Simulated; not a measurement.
**The vacancy V_P in BP (F-43m) at charge +2**

One charge state (+2) of a vacancy in BP (F-43m), run in a cell of 54 host atoms with 1 P taken out.

Calculated with an electronic-structure code; plane-wave PAW DFT, r2SCAN; relaxation and single points of a defect supercell at fixed charge in a uniform background.

## 1. The starting structure

The cell holds 53 atoms: 27 B and 26 P. Cell: a = 9.623 Å, b = 9.623 Å, c = 9.623 Å, α = 60.0°, β = 60.0°, γ = 60.0°. It derives from BP (space group F-43m). Nearest the centre at fractional (0.250, 0.583, 0.583): B34 at 1.96 Å, B16 at 1.96 Å, B28 at 1.96 Å, B32 at 1.96 Å, P15 at 3.21 Å, P21 at 3.21 Å, P6 at 3.21 Å, P13 at 3.21 Å. The cell carries charge +2.

Structure file:

```xyz
53
Lattice="0.0000 6.8048 6.8048 6.8048 0.0000 6.8048 6.8048 6.8048 0.0000" Properties=species:S:1:pos:R:3 pbc="T T T"
B     0.0000    0.0000    0.0000
P     3.4024    3.4024    3.4024
B     2.2683    2.2683    0.0000
P     5.6707    5.6707    3.4024
B     4.5365    4.5365    0.0000
P     7.9389    7.9389    3.4024
B     2.2683    0.0000    2.2683
P     5.6707    3.4024    5.6707
B     4.5365    2.2683    2.2683
B     6.8048    4.5365    2.2683
P    10.2072    7.9389    5.6707
B     4.5365    0.0000    4.5365
P     7.9389    3.4024    7.9389
B     6.8048    2.2683    4.5365
P    10.2072    5.6707    7.9389
B     9.0731    4.5365    4.5365
P    12.4755    7.9389    7.9389
B     0.0000    2.2683    2.2683
P     3.4024    5.6707    5.6707
B     2.2683    4.5365    2.2683
P     5.6707    7.9389    5.6707
B     4.5365    6.8048    2.2683
P     7.9389   10.2072    5.6707
B     2.2683    2.2683    4.5365
P     5.6707    5.6707    7.9389
B     4.5365    4.5365    4.5365
P     7.9389    7.9389    7.9389
B     6.8048    6.8048    4.5365
P    10.2072   10.2072    7.9389
B     4.5365    2.2683    6.8048
P     7.9389    5.6707   10.2072
B     6.8048    4.5365    6.8048
P    10.2072    7.9389   10.2072
B     9.0731    6.8048    6.8048
P    12.4755   10.2072   10.2072
B     0.0000    4.5365    4.5365
P     3.4024    7.9389    7.9389
B     2.2683    6.8048    4.5365
P     5.6707   10.2072    7.9389
B     4.5365    9.0731    4.5365
P     7.9389   12.4755    7.9389
B     2.2683    4.5365    6.8048
P     5.6707    7.9389   10.2072
B     4.5365    6.8048    6.8048
P     7.9389   10.2072   10.2072
B     6.8048    9.0731    6.8048
P    10.2072   12.4755   10.2072
B     4.5365    4.5365    9.0731
P     7.9389    7.9389   12.4755
B     6.8048    6.8048    9.0731
P    10.2072   10.2072   12.4755
B     9.0731    9.0731    9.0731
P    12.4755   12.4755   12.4755
```

Known beforehand: the electronic dielectric constant, 9.31, and the static one, 9.42, computed on the host (DFPT, PBEsol, on the r2SCAN cell), and a cell off the functional's own equilibrium shifts the ionic part.

The cell's shortest repeat is 9.6 Å.

The run is spin-polarised, with the moment locked to 1 μB.

## 2. Geometry, r2SCAN

Random displacements of about 0.05 Å break the site symmetry at the start, so that the relaxation can reach a distorted minimum if there is one. Forces are taken on a 2×2×2 shifted mesh. The cell holds 2 electrons fewer than the neutral one, with a uniform background that keeps it neutral on the whole. The electron count is odd, so at least one spin is unpaired; this run locks the moment at 1 μB.

The input, qp2_M1.relax/input.yaml:

```yaml
crystal:
  lattice:
    - [0.0, 2.26826757, 2.26826757]
    - [2.26826757, 0.0, 2.26826757]
    - [2.26826757, 2.26826757, 0.0]
  atoms:
    - { symbol: B, position: [0.0, 0.0, 0.0] }
    - { symbol: P, position: [0.75, 0.75, 0.75] }
  supercell: [3, 3, 3]
  defects: [{ vacancy: 9 }]
total_charge: 2
basis:
  ecutwfc: 500
  xc_grid: 2
hamiltonian:
  xc: r2scan
kpoints:
  mp_grid: { grid: [2, 2, 2], shift: [0.5, 0.5, 0.5] }
magnetization:
  spin_polarized: true
  initial_magnetization: 1
  spin_locking: { lock_magnetization: hard }
scf:
  occupations: { method: fixed }
  max_iter: 60
output:
  forces: true
  charged_corrections: { epsilon: 9.31, static_epsilon: 9.42 }
relax:
  f_tol: 0.02
  max_steps: 80
  random_displacement: { amplitude: 0.05, seed: 3616 }
checkpoint:
  write: "../qp2_M1.relax.run"
  compress: false
  write_wavefunctions: true
  write_every: 100000
```

Run with:

```console
dft run input.yaml --threads 4 --pin off --max-ram 7536MiB --backend cpu --events-out ev --progress --plain --runs-dir out
```

Numbers of over 12 decimals in the logs are rounded to 6 here.

Log:

```text
[... repeated set-up lines and file paths are left out, and long positions are rounded to six places ...]
Warning: This run holds its total moment fixed (magnetization.spin_locking.lock_magnetization: hard) and mixes its density by anderson or broyden (scf.mixing.algorithm, typed or taken by auto). [...]
Engine: dft, aarch64-unknown-linux-gnu
Pseudopotentials: kind: paw
Pseudopotential: B, paw, valence charge 3, recommended cutoff 500 eV (meta_gga), B.paw
Pseudopotential: P, paw, valence charge 5, recommended cutoff 500 eV (meta_gga), P.paw
Functional definition: r2SCAN
  parameter k0 = 0.174
  parameter k1 = 0.065
  parameter a1 = 4.9479
  exchange = r2scan_x(k0 = k0, k1 = k1, a1 = a1)
  correlation = r2scan_c
Crystal: 53 atoms, lattice volume = 630.197 Å³
Basis set: ecut = 500 eV, 16049 PW (Γ), exchange–correlation on 144×144×144 points (8 copies of the dense FFT grid, shifted against one another)
Bands: 158, of which v1, the nominal top of the filled ones, is band 105 counted from 1 (104 counted from 0)
Symmetry: 1 space group operations
k-points: 4 of 8 (time reversal used)
Non-local potential: B, projectors of the file, l = 0: 2, l = 1: 2, l = 2: 1
Non-local potential: P, projectors of the file, l = 0: 2, l = 1: 2, l = 2: 2
PAW form: soft (Blöchl's): semilocal exchange-correlation on the pseudo side does not see the compensation charge
PAW frozen core: B, regenerated for the run's functional (the file was generated under x = pbe(κ = 0.804, μ = 0.219515), c = pbe(β = 0.066725))
PAW frozen core: P, regenerated for the run's functional (the file was generated under x = pbe(κ = 0.804, μ = 0.219515), c = pbe(β = 0.066725))
PAW one-centre angular grid: B, 302 points (default); XC on 160 Gauss nodes
PAW one-centre angular grid: P, 302 points (default); XC on 160 Gauss nodes
Initial density: superposition of atomic densities (chi_scale 0.1, normalization cell)
Starting moments: Σ|m| = 1 μB on 53 of 53 sites
Initial wavefunctions: pseudopotential atomic-orbital guess
Functional: x = r2scan, c = r2scan; τ floored in thin density (d = 2e-4 eV/Å³)
SCF iter   1: F=—  HF=-24011.734913 eV  |F-HF|=—  |Δ(HF+E_count)|=         —  Δρ=4.26e-2 (↑4.24e-2 ↓4.26e-2)  dr2=5.00e1  dr2_τ=1.25e0  dr2_m=1.60e-2  M=1.000 μB ∫|m|=1.002 μB  β_m=1.20  ethr=3.10e-3  ⟨swp⟩=5.0  Hψ=4452  notcnv=0  defer=390
preconditioner: auto → Resta (q_TF=auto, 2.270 Å⁻¹)  ε∞=4.5  [insulator: Δε(μ)=0.097 eV  Ē_g=11.464 eV  n_scr=136 (ndim 8)  ℏωp=21.4 eV  f_vac=0.000  ε∞_Penn≈4.5]
spin=Collinear: Resta preconditioning applied to the charge; magnetization (m = ρ↑ − ρ↓) channel mixes plain (no charge-response kernel on spin).
SCF iter   2: F=—  HF=-24004.633932 eV  |F-HF|=—  |Δ(HF+E_count)|=    7.10e0  Δρ=2.95e-2 (↑2.95e-2 ↓2.93e-2)  dr2=2.21e1  dr2_τ=3.98e-2  dr2_m=6.14e-4  M=1.000 μB ∫|m|=1.047 μB  β_m=1.20  ethr=3.10e-3  ⟨swp⟩=2.5  Hψ=1976  notcnv=0  defer=409  κ⁻¹=1.0e0(r=1)
SCF iter   3: F=—  HF=-24001.483896 eV  |F-HF|=—  |Δ(HF+E_count)|=    3.15e0  Δρ=1.01e-2 (↑1.01e-2 ↓9.96e-3)  dr2=2.59e0  dr2_τ=8.62e-3  dr2_m=8.28e-3  M=1.000 μB ∫|m|=1.084 μB  β_m=1.20  ethr=3.10e-3  ⟨swp⟩=3.0  Hψ=1924  notcnv=0  defer=407  κ⁻¹=4.9e-2(r=2)
SCF iter   4: F=—  HF=-24001.422380 eV  |F-HF|=—  |Δ(HF+E_count)|=   6.15e-2  Δρ=5.72e-3 (↑5.72e-3 ↓5.71e-3)  dr2=9.03e-1  dr2_τ=2.57e-3  dr2_m=4.23e-4  M=1.000 μB ∫|m|=1.075 μB  β_m=1.20  ethr=1.24e-3  ⟨swp⟩=2.0  Hψ=1319  notcnv=0  defer=408  κ⁻¹=1.6e-2(r=3)
SCF iter   5: F=—  HF=-24001.399759 eV  |F-HF|=—  |Δ(HF+E_count)|=   2.26e-2  Δρ=1.68e-3 (↑1.66e-3 ↓1.68e-3)  dr2=7.29e-2  dr2_τ=3.14e-4  dr2_m=3.95e-4  M=1.000 μB ∫|m|=1.101 μB  β_m=1.20  ethr=4.32e-4  ⟨swp⟩=3.5  Hψ=1711  notcnv=0  defer=412  κ⁻¹=1.1e-3(r=4)
SCF iter   6: F=—  HF=-24001.408639 eV  |F-HF|=—  |Δ(HF+E_count)|=   8.88e-3  Δρ=8.60e-4 (↑8.41e-4 ↓8.60e-4)  dr2=1.69e-2  dr2_τ=1.33e-4  dr2_m=9.80e-5  M=1.000 μB ∫|m|=1.072 μB  β_m=1.20  ethr=3.49e-5  ⟨swp⟩=3.5  Hψ=1579  notcnv=0  defer=412  κ⁻¹=3.6e-4(r=5)
SCF iter   7: F=—  HF=-24001.412528 eV  |F-HF|=—  |Δ(HF+E_count)|=   3.89e-3  Δρ=3.78e-4 (↑3.70e-4 ↓3.78e-4)  dr2=2.09e-3  dr2_τ=5.15e-5  dr2_m=2.70e-5  M=1.000 μB ∫|m|=1.068 μB  β_m=1.20  ethr=8.06e-6  ⟨swp⟩=2.5  Hψ=1648  notcnv=0  defer=412  κ⁻¹=4.0e-5(r=6)
SCF iter   8: F=—  HF=-24001.413112 eV  |F-HF|=—  |Δ(HF+E_count)|=   5.84e-4  Δρ=1.96e-4 (↑1.96e-4 ↓1.87e-4)  dr2=6.13e-4  dr2_τ=1.25e-5  dr2_m=3.10e-6  M=1.000 μB ∫|m|=1.071 μB  β_m=1.20  ethr=9.99e-7  ⟨swp⟩=2.0  Hψ=1871  notcnv=0  defer=412  κ⁻¹=1.0e-5(r=7)
SCF iter   9: F=—  HF=-24001.413363 eV  |F-HF|=—  |Δ(HF+E_count)|=   2.51e-4  Δρ=4.46e-5 (↑4.46e-5 ↓3.51e-5)  dr2=2.97e-5  dr2_τ=2.94e-7  dr2_m=1.92e-6  M=1.000 μB ∫|m|=1.071 μB  β_m=1.20  ethr=2.94e-7  ⟨swp⟩=2.2  Hψ=1597  notcnv=0  defer=412  κ⁻¹=1.5e-6(r=8)
SCF iter  10: F=—  HF=-24001.413382 eV  |F-HF|=—  |Δ(HF+E_count)|=   1.87e-5  Δρ=2.11e-5 (↑2.11e-5 ↓2.01e-5)  dr2=9.72e-6  dr2_τ=1.40e-7  dr2_m=7.13e-8  M=1.000 μB ∫|m|=1.070 μB  β_m=1.20  ethr=4.78e-9  ⟨swp⟩=5.0  Hψ=3655  notcnv=0  κ⁻¹=2.7e-7(r=8)
SCF iter  11: F=—  HF=-24001.413379 eV  |F-HF|=—  |Δ(HF+E_count)|=   2.58e-6  Δρ=9.93e-6 (↑9.28e-6 ↓9.93e-6)  dr2=1.90e-6  dr2_τ=3.53e-8  dr2_m=5.37e-8  M=1.000 μB ∫|m|=1.070 μB  β_m=1.20  ethr=4.65e-9  ⟨swp⟩=4.0  Hψ=3000  notcnv=0  κ⁻¹=8.7e-7(r=8)
SCF iter  12: F=-24001.413379 eV  HF=-24001.413379 eV  |F-HF|=1.18e-7  |Δ(HF+E_count)|=   8.52e-8  Δρ=4.78e-6 (↑4.42e-6 ↓4.78e-6)  dr2=5.08e-7  dr2_τ=5.05e-9  dr2_m=8.93e-9  M=1.000 μB ∫|m|=1.070 μB  ethr=9.11e-10  ⟨swp⟩=3.0  Hψ=2669  notcnv=0
SCF 1 converged in 12 iterations: F = -24001.413379 eV  dr2 = 5.08e-7
  greatest PAW one-centre occupation: 0.775 electrons in one spin orbital (limit 2), on the P atom at site 34 (counted from 0), in its partial waves of l = 0
relax step   1: F+E_penalty+E_count = -24001.41337939 eV  Δ(F+E_penalty+E_count) = +0.000e0 eV  max|allowed force component| = 1.945e0 eV/Å  Δτ_max = 0.0000 Å  (12 SCF iters, dr2 threshold 1.00e-5 eV, accepted)
[... the SCF cycles and remarks between the steps are left out from here to the last step ...]
relax step   2: F+E_penalty+E_count = -24003.12899090 eV  Δ(F+E_penalty+E_count) = -1.716e0 eV  max|allowed force component| = 1.047e0 eV/Å  Δτ_max = 0.1436 Å  (8 SCF iters, dr2 threshold 1.00e-4 eV, accepted)
relax step   3: F+E_penalty+E_count = -24003.77426904 eV  Δ(F+E_penalty+E_count) = -6.453e-1 eV  max|allowed force component| = 6.237e-1 eV/Å  Δτ_max = 0.1944 Å  (9 SCF iters, dr2 threshold 6.85e-5 eV, accepted)
relax step   4: F+E_penalty+E_count = -24003.84774568 eV  Δ(F+E_penalty+E_count) = -7.348e-2 eV  max|allowed force component| = 1.231e-1 eV/Å  Δτ_max = 0.0366 Å  (6 SCF iters, dr2 threshold 1.00e-4 eV, accepted)
relax step   5: F+E_penalty+E_count = -24003.85308017 eV  Δ(F+E_penalty+E_count) = -5.334e-3 eV  max|allowed force component| = 1.811e-2 eV/Å  Δτ_max = 0.0212 Å  (8 SCF iters, dr2 threshold 9.48e-7 eV, accepted)
iter 1 solved again at ethr=1.97e-11 eV; its pass at ethr=3.10e-3 eV (dr2=4.12e-8 eV) is discarded
SCF iter   1: F=—  HF=-24003.853080 eV  |F-HF|=—  |Δ(HF+E_count)|=         —  Δρ=1.15e-6 (↑1.15e-6 ↓1.11e-6)  dr2=4.11e-8  dr2_τ=1.83e-10  dr2_m=2.93e-10  M=1.000 μB ∫|m|=1.137 μB  β_m=1.20  ethr=1.97e-11  ⟨swp⟩=1.0  Hψ=2984  notcnv=0  defer=411
SCF iter   2: F=-24003.853080 eV  HF=-24003.853080 eV  |F-HF|=6.72e-9  |Δ(HF+E_count)|=   6.52e-9  Δρ=8.56e-7 (↑8.56e-7 ↓8.35e-7)  dr2=2.29e-8  dr2_τ=7.96e-11  dr2_m=3.11e-11  M=1.000 μB ∫|m|=1.137 μB  ethr=1.97e-11  ⟨swp⟩=2.0  Hψ=2615  notcnv=0
SCF 6 converged in 2 iterations: F = -24003.853080 eV  dr2 = 2.29e-8
relax step   6: F+E_penalty+E_count = -24003.85308018 eV  Δ(F+E_penalty+E_count) = -7.025e-9 eV  max|allowed force component| = 1.811e-2 eV/Å  Δτ_max = 0.0000 Å  (2 SCF iters, accepted)
NSCF: frozen V_eff on 4 k-points
the band table was solved once a step of the walk had ended and its energy, with any forces and stress, was formed, with the checks that follow a solve (7639 applications of the Hamiltonian). They found nothing against the state; [...]
iter 1 solved again at ethr=1.10e-11 eV; its pass at ethr=3.10e-3 eV (dr2=2.29e-8 eV) is discarded
SCF iter   1: F=—  HF=-24003.853080 eV  |F-HF|=—  |Δ(HF+E_count)|=         —  Δρ=8.55e-7 (↑8.55e-7 ↓8.35e-7)  dr2=2.29e-8  dr2_τ=7.95e-11  dr2_m=3.10e-11  M=1.000 μB ∫|m|=1.137 μB  β_m=1.20  ethr=1.10e-11  ⟨swp⟩=1.0  Hψ=3520  notcnv=0
SCF iter   2: F=-24003.853080 eV  HF=-24003.853080 eV  |F-HF|=5.10e-9  |Δ(HF+E_count)|=   4.11e-9  Δρ=6.57e-7 (↑6.57e-7 ↓6.49e-7)  dr2=1.38e-8  dr2_τ=4.47e-11  dr2_m=6.08e-12  M=1.000 μB ∫|m|=1.137 μB  ethr=1.09e-11  ⟨swp⟩=2.4  Hψ=2135  notcnv=0
SCF 7 converged in 2 iterations: F = -24003.853080 eV  dr2 = 1.38e-8
NSCF: frozen V_eff on 4 k-points
the band table was solved once a step of the walk had ended and its energy, with any forces and stress, was formed, with the checks that follow a solve (4729 applications of the Hamiltonian). They found nothing against the state; [...]
SCF converged after 2 iterations
Stability not checked: this state was not tested for a lower state beside it, because the mixer in use, unlike msr1, does not test its closes by its own steps (another_mixer; see scf.mixing.algorithm and scf.lower_state_search)
Magnetization: 1.0000 μB (105.0000 up, 104.0000 down)
Absolute magnetization: 1.1395 μB (∫|ρ↑−ρ↓|, with the PAW one-centre terms)
Spin contamination: 0.0133 ħ² per cell (⟨S²⟩ above its minimum at these occupations)
Per-site moments (μB) at R_I (Å): [(0.00409293, 0.807677), (0.00196408, 0.809430), (0.00283909, 0.806155), [... 50 left out ...]
Free energy (F): -24003.853080 eV
Harris-Foulkes:  -24003.853080 eV  (|F-HF|=5.10e-9)
Internal energy: -24003.853080 eV  (E = F + TS)
E sigma→0 (E₀):  -24003.853080 eV
Fermi energy:    8.399860 (↑ 8.388896, ↓ 8.399860) eV
--- Per-component energies (eV) ---
  E_band       = 421.189521
  E_kinetic    = 3161.059566
  E_local      = -2081.262487  (includes V_loc(G=0)·N_el)
  E_nonlocal   = 1158.787760
  E_hartree    = 573.740897
  E_xc         = -2373.728606
  E_vxc        = -2815.631836  (∫ρ·V_xc dr)
  E_paw        = -17130.495930  (= ΣΔE_a)
  E_vpaw       = -277.910708  (= ΣTr[D̂ρ^β])
  E_aug_tail   = -0.000026  (compensation charges beyond the density's cutoff)
  E_vtau       = 128.666185  (kinetic-family band-sum trace: ∫τ·v_τ [+ j·A + Jᵃ·Aᵃ] dr)
  E_ewald      = -7309.094423
  E_core_change = -2.859832  (= ΣΔE_core)
  E_smearing   = -0.000000  (= −TS)
  E_closure    = 0.000000  (closes the sum)
  E_deformation_potential = 31.742680  (in the stress; not in F)
  Σ components = -24003.853080   (vs F -24003.853080, Δ=0.00e0)
--- Forces (eV/Å), atoms counted from 1 ---
  atom   1  B     -0.01198434     0.00579370    -0.00138429
  atom   2  P     -0.00290842     0.00264459    -0.00097546
  [... 3 atoms left out ...]
  atom   6  P      0.00394711    -0.00322391    -0.00368318
  [... 4 atoms left out ...]
  atom  11  P      0.00166285    -0.00495945     0.00121057
  [... 1 atom left out ...]
  atom  13  P      0.00082126    -0.00130996     0.00096495
  [... 1 atom left out ...]
  atom  15  P     -0.00286221    -0.00297951    -0.00344773
  atom  16  B      0.00704093    -0.00490892    -0.01019068
  [... 10 atoms left out ...]
  atom  27  P      0.00384083    -0.00339251    -0.00350182
  atom  28  B      0.00336390    -0.00278591     0.01187098
  [... 3 atoms left out ...]
  atom  32  B      0.00741272    -0.00038879    -0.00348837
  [... 1 atom left out ...]
  atom  34  B      0.00308437    -0.00320314    -0.00297941
  [... 16 atoms left out ...]
  atom  51  P     -0.00756283     0.01111096    -0.00015382
  [... 2 atoms left out ...]
  max |Σ_I F_I| component: 1.88e-3 eV/Å
--- Charged-cell corrections in eV (Makov–Payne, q = +2.000 e, ε = 9.420) ---
  F (periodic)     = -24003.853080  (uncorrected; the corrections below are reported, never added to it)
  E_corr1          = +1.029939  (monopole, q²α_M/2εL)
  F Makov-Payne    = -24002.823141  (F + E_corr1; no measured alignment; for a localised charge, not one spread in a band: unchecked)
  no potential alignment in this run, which stands beside a crystal: run the host's input off dft write-host-input, and read the two finished runs by dft place-levels (neither reads a slab, a wire or a sheet, whose cell leaves a vacuum)
--- Band table (eV; the first three rows and the last of 8) ---
  k-point 0 ↑: bands = ["-7.1936", "-6.1894", "-5.5883", "-5.5878", [... 150 left out ...] "15.0519", "15.1709", "15.5511", "15.5553"]
  k-point 1 ↑: bands = ["-6.8585", "-6.5171", "-6.1642", "-5.9000", [... 150 left out ...] "15.2083", "15.2699", "15.3895", "15.3935"]
  [... further k-points left out ...]
--- Relaxed structure (6 steps of the walk, 6 accepted, 0 SCFs on fresh bases) ---
  F+E_penalty+E_count = -24003.85308018 eV   max|allowed force component| = 1.811e-2 eV/Å
  atoms:
    - { symbol: B, position: [-0.000668, 0.000155, 0.001113] }
    - { symbol: P, position: [0.250482, 0.249658, 0.250848] }
    [... 3 atoms left out ...]
    - { symbol: P, position: [0.248415, 0.251680, 0.919410] }
    [... 4 atoms left out ...]
    - { symbol: P, position: [0.248729, 0.581300, 0.918875] }
    [... 1 atom left out ...]
    - { symbol: P, position: [0.248406, 0.918229, 0.252856] }
    [... 1 atom left out ...]
    - { symbol: P, position: [0.248739, 0.917726, 0.582500] }
    - { symbol: B, position: [-0.035630, 0.678433, 0.679476] }
    [... 10 atoms left out ...]
    - { symbol: P, position: [0.585393, 0.581141, 0.582270] }
    - { symbol: B, position: [0.345810, 0.296737, 0.679646] }
    [... 3 atoms left out ...]
    - { symbol: B, position: [0.345889, 0.678423, 0.297923] }
    [... 1 atom left out ...]
    - { symbol: B, position: [0.344835, 0.677507, 0.678610] }
    [... 16 atoms left out ...]
    - { symbol: P, position: [0.918775, 0.918362, 0.582297] }
    [... 2 atoms left out ...]
```

It took 4.8 min on 4 threads of Arm Neoverse V2, shared host; peak memory 3.5 GiB; 19 min of CPU time.

The steps of the relaxation:

```
step  energy less that of the first step (eV)  largest force component (eV/Å)
   1                                   0.0000                          1.9452
   2                                  -1.7156                          1.0468
   3                                  -2.3609                          0.6237
   4                                  -2.4344                          0.1231
   5                                  -2.4397                          0.0181
   6                                  -2.4397                          0.0181
```

The atoms that moved most (Å, from the sites as typed, ahead of the random displacement, the mean shift of all atoms taken out):

```
atom      dx      dy      dz  length
 B28  -0.165   0.166  -0.164   0.285
 B32  -0.165  -0.163   0.166   0.285
 B16   0.163  -0.162  -0.162   0.282
 B34   0.151   0.152   0.152   0.263
 P25  -0.001   0.027   0.002   0.027
 P45  -0.027   0.001   0.000   0.027
 P21  -0.001   0.001   0.027   0.027
  P6   0.026   0.001   0.001   0.026
```

The largest force component ends at 0.0181 eV/Å, within the tolerance of 0.02 eV/Å. The energy fell by 2.44 eV, counted from the randomly displaced start.

Neighbours of the ideal centre at the end:

```
atom  distance (Å)
 B34         2.234
 B32         2.243
 B16         2.244
 B28         2.252
  P8         3.199
 P13         3.202
 P45         3.202
  P4         3.204
 P51         3.206
 P25         3.207
 P15         3.208
 P47         3.211
 P21         3.212
 P27         3.212
  P6         3.213
 P11         3.213
```

(Continued in part 2 of 2.)

[Logs are printed without paths, hosts, clocks, repeated set-up lines and the standing remarks that a program may print on its own settings, such as how far it seeks lower states.]

[Hosts, paths, dates, database ids (printed as entryN), source tags and the programs' standing remarks are cut or masked in the printed files.]

[A defect's name tells the site on which it was built; relaxed atoms can leave that site.]

[For some hosts the program warned that the k-mesh of the response run may be too coarse for force constants and the static dielectric constant; such warnings are not shown here.]
